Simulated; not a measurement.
# Al3Os2: unfolded bands, part 2 of 2

Wanted: the spectral function A(k,E) of Al3Os2 along the parent's path.

DFT, LDA, plane-wave PAW, default files, scalar-relativistic (the session's first sound run).

So far. Step 2 (Effective bands): At this lattice the functional leaves a pressure of -5.1 GPa, which narrows the bands against the functional's own equilibrium. At the Fermi level the DOS is 1.63 states/eV a cell, and on the broadened curves Os 5d holds 58 % of the total there.

## Step 3: With spin–orbit coupling

This step: DFT, LDA, plane-wave PAW, default files, with spin-orbit coupling.

Spin–orbit coupling splits and shifts levels of heavy atoms, so the bands are solved again with spinors.

File input.yaml:

```yaml
crystal:
  lattice:
    - [-1.5542375783, 1.5542375783, 7.0704473662]
    - [1.5542375783, -1.5542375783, 7.0704473662]
    - [1.5542375783, 1.5542375783, -7.0704473662]
  atoms:
    - { symbol: Os, position: [0.6073571, 0.6073571, 0.0] }
    - { symbol: Os, position: [0.3926429, 0.3926429, 0.0] }
    - { symbol: Al, position: [0.80423103, 0.80423103, 0.0] }
    - { symbol: Al, position: [0.19576897, 0.19576897, 0.0] }
    - { symbol: Al, position: [0.0, 0.0, 0.0] }
kpoints:
  mp_grid: { grid: [16, 16, 16] }
scf:
  occupations: { method: fermi_dirac, width: 0.05 }
  n_extra_bands: 20
hamiltonian:
  xc: lda
  pseudopotentials: { kind: paw_fr }
output:
  forces: true
  stress: true
  eigenstates:
    kpoints:
      - [0.0, 0.0, 0.0]
      - [0.04295783, -0.04295783, 0.04295783]
      - [0.08591567, -0.08591567, 0.08591567]
      - [0.1288735, -0.1288735, 0.1288735]
      - [0.17183133, -0.17183133, 0.17183133]
      - [0.21478917, -0.21478917, 0.21478917]
      # [... 44 more points ...]
      - [0.39084333, 0.39084333, 0.124651]
      - [0.19542167, 0.19542167, 0.3200725]
    e_range: [-9.0, 4.0]
    unfold: { supercell_matrix: [[3, 2, 0], [2, 3, 0], [-2, -2, 1]] }
magnetization:
  noncollinear: true
  spin_orbit: true
```

The run is started by

```
$ dft run input.yaml --threads 4 --pin off --max-ram 10240MiB --backend cpu --events-out ev --progress --plain --runs-dir out
```

Wall time 65 s (4 threads of Intel Xeon Platinum 8488C (Sapphire Rapids), shared host); peak memory 2.5 GiB; 4.3 min of CPU time.

This step gave:

* free energy: -23834.1916 eV
* energy at zero smearing: -23834.1827 eV
* smearing term TS: 0.01776 eV
* Fermi energy: 15.49 eV
* pressure: -5.057 GPa

A(k,E), total over k along the path and E. Zero: Fermi level.

Values in eV⁻¹, 12 rows by 16 columns, each cell a mean:
```
0.15 0.07 0.19 1.11 0.64 0.41 0.80 0.27 0.21 0.41 0.74 0.76 0.42 0.74 0.72 0.71
0.05 0.59 0.84 0.14 0.58 0.49 0.68 0.02 0.02 0.30 0.67 0.44 0.07 0.06 1.25 0.83
0.05 0.06 0.12 0.07 0.10 0.61 0.19 0.03 0.05 0.06 0.61 0.68 0.03 0.06 0.81 0.68
0.79 0.49 0.48 0.95 0.34 0.28 0.25 0.34 0.82 0.19 0.76 0.67 0.27 0.76 0.56 0.26
1.15 0.36 0.79 0.45 0.94 0.46 0.44 0.97 1.22 1.10 0.35 0.63 0.88 0.79 0.26 0.52
0.31 1.15 0.67 0.69 0.62 0.71 1.14 0.67 0.24 0.80 0.66 0.60 1.46 0.74 0.65 0.77
0.11 0.51 0.88 0.26 1.28 1.57 0.39 0.28 0.14 0.50 0.37 0.42 1.15 0.24 0.34 0.97
0.50 0.18 0.96 1.63 1.26 0.58 0.67 0.42 0.47 0.30 0.72 0.75 1.02 1.65 0.69 0.85
0.02 0.13 0.59 0.12 0.22 0.44 0.13 0.02 0.03 0.16 0.72 0.96 0.13 0.09 0.89 0.26
0.01 0.26 0.19 0.05 0.02 0.51 0.30 0.02 0.02 0.13 0.71 0.29 0.08 0.05 0.56 0.67
0.04 0.36 0.05 0.01 0.04 0.21 0.60 0.05 0.02 0.54 0.06 0.06 0.05 0.01 0.06 0.25
0.02 0.43 0.05 0.01 0.04 0.02 0.42 0.07 0.03 0.43 0.01 0.01 0.04 0.02 0.01 0.02
```
Columns: k along the path (Å⁻¹) from 0 to 9.68 (not evenly spaced); rows upwards: E (eV) from -8.7 to 3.47.

Peaks of A(k,E) at the labelled points: for each region the eleven nearest the zero at most, each over 6 % of that point's highest, and the highest may be left out; weight and spread sum the levels within three half widths or 0.3 eV, so near peaks share levels. Peaks of the spectral function:

| point | weight on | E (eV) | A (1/eV) | weight near the peak | rms spread of levels (eV) |
| --- | --- | --- | --- | --- | --- |
| Γ | total | -4.12 | 1.09 | 0.588 | 0.108 |
| Γ | total | -3.92 | 1.153 | 0.614 | 0.129 |
| Γ | total | -1.92 | 0.334 | 0.085 | 0 |
| Γ | total | -1.04 | 2.258 | 1.399 | 0.174 |
| Γ | total | -0.76 | 2.352 | 1.252 | 0.143 |
| Γ | total | 0.06 | 3.538 | 1.112 | 0.022 |
| H | total | -4.46 | 2.019 | 0.563 | 0 |
| H | total | -4.02 | 4.575 | 1.406 | 0 |
| H | total | -2.22 | 2.376 | 0.723 | 0 |
| H | total | -1.9 | 0.74 | 0.154 | 0 |
| H | total | -1.56 | 0.393 | 0.082 | 0 |
| H | total | -0.44 | 2.139 | 0.873 | 0.058 |
| H | total | 0.2 | 1.469 | 0.447 | 0.018 |
| H | total | 2.64 | 0.923 | 0.27 | 0 |
| N | total | -4.46 | 0.853 | 0.278 | 0.067 |
| N | total | -3.7 | 2.649 | 0.806 | 0 |
| N | total | -2.78 | 4.844 | 1.486 | 0 |
| N | total | -2.48 | 1.337 | 1.739 | 0.113 |
| N | total | -2.18 | 0.851 | 0.445 | 0.142 |
| N | total | -0.84 | 0.88 | 0.261 | 0 |
| N | total | -0.04 | 0.948 | 0.278 | 0 |
| N | total | 0.76 | 1.844 | 0.557 | 0 |
| N | total | 1.48 | 1.667 | 0.516 | 0.062 |
| N | total | 1.78 | 1.805 | 0.558 | 0.045 |
| N | total | 3.26 | 2.234 | 0.867 | 0.082 |
| P | total | -3.68 | 0.728 | 0.403 | 0.106 |
| P | total | -3.24 | 0.654 | 0.181 | 0 |
| P | total | -2.32 | 0.778 | 0.229 | 0 |
| P | total | -1.86 | 0.481 | 0.13 | 0 |
| P | total | -1.18 | 0.369 | 0.101 | 0 |
| P | total | 0.14 | 2.775 | 0.856 | 0 |
| P | total | 1.02 | 1.865 | 0.527 | 0 |
| P | total | 1.38 | 1.513 | 0.869 | 0.14 |
| P | total | 1.68 | 2.395 | 0.909 | 0.064 |
| P | total | 2.22 | 2.238 | 0.654 | 0 |
| P | total | 3.46 | 2.89 | 1.001 | 0.064 |

Levels are drawn here with a half width of 0.1 eV, so heights of A(k,E) don't compare between steps with other widths.

## Step 4: Other settings

This step: DFT, LDA, plane-wave PAW, default files, with spin-orbit coupling; changed: scf.mixing.algorithm = "broyden", scf.mixing.beta = 0.7, scf.occupations.method = "gaussian", scf.occupations.width = 0.025, hamiltonian.pseudopotentials = {"kind": "paw_fr"}, magnetization = {"noncollinear": true, "spin_orbit": true}.

Some settings are changed to see whether the read-outs move.

input.yaml, the sections that differ from step 3:

```yaml
scf:
  occupations: { method: gaussian, width: 0.025 }
  n_extra_bands: 10
  mixing: { algorithm: broyden, beta: 0.7 }
output:
  forces: true
  stress: true
  eigenstates:
    kpoints:
      - [0.0, 0.0, 0.0]
      - [0.1288735, -0.1288735, 0.1288735]
      - [0.257747, -0.257747, 0.257747]
      - [0.3866205, -0.3866205, 0.3866205]
      - [-0.484506, 0.484506, -0.484506]
      - [0.3866205, -0.3866205, -0.484506]
      # [... 12 more points ...]
      - [-0.320247, -0.093488, 0.22236175]
      - [-0.413735, -0.413735, -0.0707705]
    e_range: [-9.0, 4.0]
    unfold: { supercell_matrix: [[3, 2, 0], [2, 3, 0], [-2, -2, 1]] }
# crystal, kpoints, hamiltonian, magnetization: as in step 3
```

Run time: 54 s. Hardware: 4 threads; peak memory 2.1 GiB; 3.5 min of CPU time.

This step gave:

* free energy: -23834.1829 eV
* energy at zero smearing: -23834.1825 eV
* smearing term TS: 6.97e-4 eV
* pressure: -5.088 GPa

A(k,E), total over k along the path and E. Zero: Fermi level.

Ten even steps from '0' (0.00 eV⁻¹) to '9' (3.07 eV⁻¹), each cell a mean:
```
000014003120022202031013
020013000510000110001120
003500401300001140000421
001100033000000050000533
000000002000000020000222
200020010000200232002300
412232001100410213013111
420225201104461202152021
340501220214335103240000
024110120332002202411010
014032223330013312523133
003403376010000100300026
010101933011012112730123
220776101111210210277101
000122211200001146002441
000000030000000132000300
000000000000000410000110
003000011000000110000111
002000014600000000000014
004000000100002000000000
000000000000005000000000
000000000010001000000000
```
Columns: k along the path (Å⁻¹) from 0 to 9.68 (not evenly spaced); rows upwards: E (eV) from -8.7 to 3.36.

Peaks of A(k,E) at the labelled points: for each region the eleven nearest the zero at most, each over 6 % of that point's highest, and the highest may be left out; weight and spread sum the levels within three half widths or 0.3 eV, so near peaks share levels. Peaks of the spectral function:

| point | weight on | E (eV) | A (1/eV) | weight near the peak | rms spread of levels (eV) |
| --- | --- | --- | --- | --- | --- |
| Γ | total | -4.12 | 1.283 | 0.588 | 0.108 |
| Γ | total | -3.92 | 1.352 | 0.614 | 0.129 |
| Γ | total | -1.9 | 0.389 | 0.085 | 0 |
| Γ | total | -1.04 | 2.682 | 1.398 | 0.174 |
| Γ | total | -0.76 | 2.822 | 1.252 | 0.143 |
| Γ | total | 0.06 | 4.375 | 1.112 | 0.022 |
| H | total | -4.46 | 2.417 | 0.562 | 0 |
| H | total | -4.02 | 5.624 | 1.406 | 0 |
| H | total | -2.22 | 2.921 | 0.725 | 0 |
| H | total | -1.88 | 0.811 | 0.153 | 0 |
| H | total | -1.56 | 0.428 | 0.081 | 0 |
| H | total | -0.48 | 2.395 | 0.873 | 0.058 |
| H | total | -0.4 | 2.385 | 0.873 | 0.058 |
| H | total | 0.2 | 1.765 | 0.446 | 0.018 |
| H | total | 2.66 | 1.121 | 0.27 | 0 |
| N | total | -4.46 | 1.014 | 0.277 | 0.068 |
| N | total | -3.7 | 3.245 | 0.806 | 0 |
| N | total | -2.78 | 5.942 | 1.485 | 0 |
| N | total | -2.46 | 1.435 | 0.444 | 0.14 |
| N | total | -2.18 | 0.949 | 0.444 | 0.14 |
| N | total | -0.84 | 1.068 | 0.261 | 0 |
| N | total | -0.02 | 1.144 | 0.278 | 0 |
| N | total | 0.76 | 2.279 | 0.558 | 0 |
| N | total | 1.48 | 1.971 | 0.515 | 0.062 |
| N | total | 1.78 | 2.14 | 0.56 | 0.045 |
| N | total | 3.26 | 2.586 | 0.645 | 0 |
| P | total | -3.24 | 0.786 | 0.181 | 0 |
| P | total | -2.32 | 0.951 | 0.229 | 0 |
| P | total | -1.86 | 0.567 | 0.13 | 0 |
| P | total | -1.16 | 0.435 | 0.101 | 0 |
| P | total | 0.14 | 3.449 | 0.857 | 0 |
| P | total | 1.02 | 2.243 | 0.526 | 0 |
| P | total | 1.38 | 1.704 | 0.869 | 0.141 |
| P | total | 1.68 | 2.699 | 0.908 | 0.064 |
| P | total | 1.76 | 2.327 | 0.908 | 0.064 |
| P | total | 2.24 | 2.694 | 0.654 | 0 |
| P | total | 3.28 | 0.563 | 0.133 | 0 |

Levels are drawn here with a half width of 0.08 eV, so heights of A(k,E) don't compare between steps with other widths.

## Step 5: What came out

```yaml
least_gap_of_the_main_run_on_its_meshes_and_path: under 0.05 eV or none
weight_of_the_stored_levels_near_the_edges_6_ev_each_way_at_most_held_by_levels_of_under_half_a_state: 82 %, in 12.0 levels a point
strongest_listed_peak_within_13_ev_of_the_zero_at_1486p7_ev: 1.8 eV binding, mostly Os 5d
strongest_listed_peak_within_13_ev_of_the_zero_at_21p2_ev: 1.8 eV binding, mostly Os 5d
os_5d_centre_of_the_filled_part: -2.55 eV (7.4 states an atom)
```

What this shows: In Al3Os2, 2 % of the unfolded weight of the stored levels near the edges (6 eV each way at most) lies in levels of weight 0.8 or more, which follow one band of the small cell, and 82 % in levels under 0.5; close or degenerate levels can share a band's weight without a visible splitting, and the cell has no clear gap on its mesh. At 21.2 eV the valence spectrum has its highest listed peaks within 10.8 eV at 1.8 eV (Os 5d), 3.5 eV (Os 5d) and 3.8 eV (Os 5d). At 1486.7 eV the valence spectrum has its highest listed peaks within 12.2 eV at 1.8 eV (Os 5d), 3.5 eV (Os 5d) and 3.8 eV (Os 5d). The shell named is the one with most of the intensity, cross sections included, not always the one with most states there. The structure comes from a computed Materials Project entry, not from a measurement. The small cell is a construct: the lattice that results if the sites told apart by the superstructure are taken as alike. No such crystal need exist. Point labels of the unfolded spectra are those of the small cell's ideal zone; band tables of other cells use their own zones, and a strained cell shifts the points a little. In an ordered cell, fractional weights come from the new period, which folds the small cell's bands onto each other and mixes them.

[Logs are printed without paths, hosts, clocks, repeated set-up lines and the standing remarks that a program may print on its own settings, such as how far it seeks lower states.]

[Hosts, paths, dates, database ids (printed as entryN), source tags and the programs' standing remarks are cut or masked in the printed files.]

[Maps of the electrostatic potential energy from the program leave out the sawtooth potential of an applied field or a dipole correction, so their vacuum need not be flat; work functions include it.]
